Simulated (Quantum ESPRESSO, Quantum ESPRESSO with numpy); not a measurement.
# TiO2: Seebeck coefficient, 300 K against p-type doping, fitted and tested on a withheld row

System: TiO2, 4 Ti and 8 O in the cell, space group Fd-3m. Cell as run: a = 5.888, b = 5.888, c = 5.888 Å, angles 60.0, 60.0, 60.0°, 12 atoms. From the study “Band extrema and thermoelectric coefficients of TiO2”.

Method: DFT PBEsol, scalar-relativistic, plane waves, GBRV ultrasoft pseudopotentials (Quantum ESPRESSO 7.5). Settings shared by all rows: cutoff 45 Ry. Semilocal functionals usually give gaps that are too small, and light masses that are too light along with them.

Mean of the diagonal.

Results; the value marked ? is withheld:

```tsv
p-type doping (cm⁻³)	Seebeck coefficient, 300 K (μV/K)
1.000e17	1005.9
1.000e18	807.5
3.000e18	?
1.000e19	609.1
3.000e19	514.6
1.000e20	411.1
3.000e20	317.2
1.000e21	215.6
```

Q: What Seebeck coefficient, 300 K should the row at p-type doping = 3.000e18 cm⁻³ hold? Fit a suitable law to the other rows.

**Law.** For a non-degenerate semiconductor the Seebeck coefficient moves by (k/e) ln 10 = 198 μV/K for each decade of carriers, a straight line in log10 n. Only rows with |S| over 200 μV/K (a picked bound, near the onset of degeneracy) and past any maximum of |S| are used. In symbols, S = c0 + c1 log10 n, with Seebeck coefficient, 300 K in μV/K.

**Fit.** Least squares on 7 rows: the means are 19.2791 for log10 n and 554.429 for the value; the sums about the means are Sxx = 11.8636 and Sxy = -2346.38. So c1 = Sxy/Sxx = -197.78 and c0 = 554.429 − c1 × 19.2791 = 4367.46.

```tsv
p-type doping (cm⁻³)	log10 n	computed	fit	computed − fit
1.000e17	17	1005.9	1005.20	0.70
1.000e18	18	807.5	807.42	0.08
1.000e19	19	609.1	609.64	-0.54
3.000e19	19.477	514.6	515.30	-0.70
1.000e20	20	411.1	411.86	-0.76
3.000e20	20.477	317.2	317.52	-0.32
1.000e21	21	215.6	214.08	1.52
```

The slope is -198 μV/K a decade, 100 % of the non-degenerate 198.

**Prediction.** At p-type doping = 3.000e18 cm⁻³, log10 n = 18.477, so the law predicts 713.08 μV/K. The computed value is 712.9 μV/K, 0.18 below the prediction (under 0.1 % of it). The row lies between fitted rows, so this is an interpolation. The miss is smaller than the rms residual of the fit, 0.78.

Wall times in the study that this comes from, which may hold more runs than are used here (Quantum ESPRESSO's pw.x, PBEsol, TiO2, 12 atoms, cutoff 45 Ry), all on 4 MPI ranks of Arm Neoverse V1, shared host:

| run | k-mesh | dense mesh | runs | wall time |
| --- | --- | --- | --- | --- |
| SCF | 4×4×4 | – | 1 | 31 s |
| cell relaxation | 6×6×6 | – | 1 | 7.6 min |
| SCF | 6×6×6 | – | 1 | 73 s |
| states at fixed density | 10×10×10 | 10×10×10 | 1 | 59 s |
| bands at fixed density | – | – | 4 | 26 s to 2.3 min each |

Each time is that of one step. Some steps read the files of earlier runs, which need not all be listed here.

[Launcher and loader lines and one remark on files are left out of these logs.]

[Logs are printed without paths, hosts, clocks, repeated set-up lines and the standing remarks that a program may print on its own settings, such as how far it seeks lower states.]

[Hosts, paths, dates, database ids (printed as entryN), source tags and the programs' standing remarks are cut or masked in the printed files.]
